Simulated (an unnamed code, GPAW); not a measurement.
Au3IO (R3m):

```xyz
5
Lattice="3.6866 2.1284 2.5407 -3.6866 2.1284 2.5407 0.0000 -4.2569 2.5407" Properties=species:S:1:pos:R:3 pbc="T T T"
Au    0.0000    2.3480    5.5991
Au    2.0335   -1.1740    5.5991
Au   -2.0335   -1.1740    5.5991
I     0.0000    0.0000    4.5222
O     0.0000    0.0000    1.3101
```

Q: How large are the leading components of χ(2) far below the gap, by density functional theory with PBE, without spin-orbit coupling?

A: By program:

```
component  GPAW, PBE, without local fields, mesh 6×6×6 (pm/V)
      xxx                                                 0.0
      xxy                                                 1.3
      xxz                                                51.1
      xyz                                                 0.0
```

Sizes are given without sign. The space group R3m has no centre of inversion. A semilocal gap that is too small makes χ(2) too large.

Cells made by substitution are models, which may or may not match a known phase.

Measured cost of this study's runs, whether or not they are used above (PBE, Au3IO, 5 atoms), all on 1 thread of Arm Neoverse V2, shared host:

| program | run | k-mesh | cutoff | wall time |
| --- | --- | --- | --- | --- |
| unnamed code | cell relaxation | 5×5×5 | 420 eV | 4.1 min |

Each time is that of one step. Some steps read the files of earlier runs, which need not all be listed here.

[Logs are printed without paths, hosts, clocks, repeated set-up lines and the standing remarks that a program may print on its own settings, such as how far it seeks lower states.]
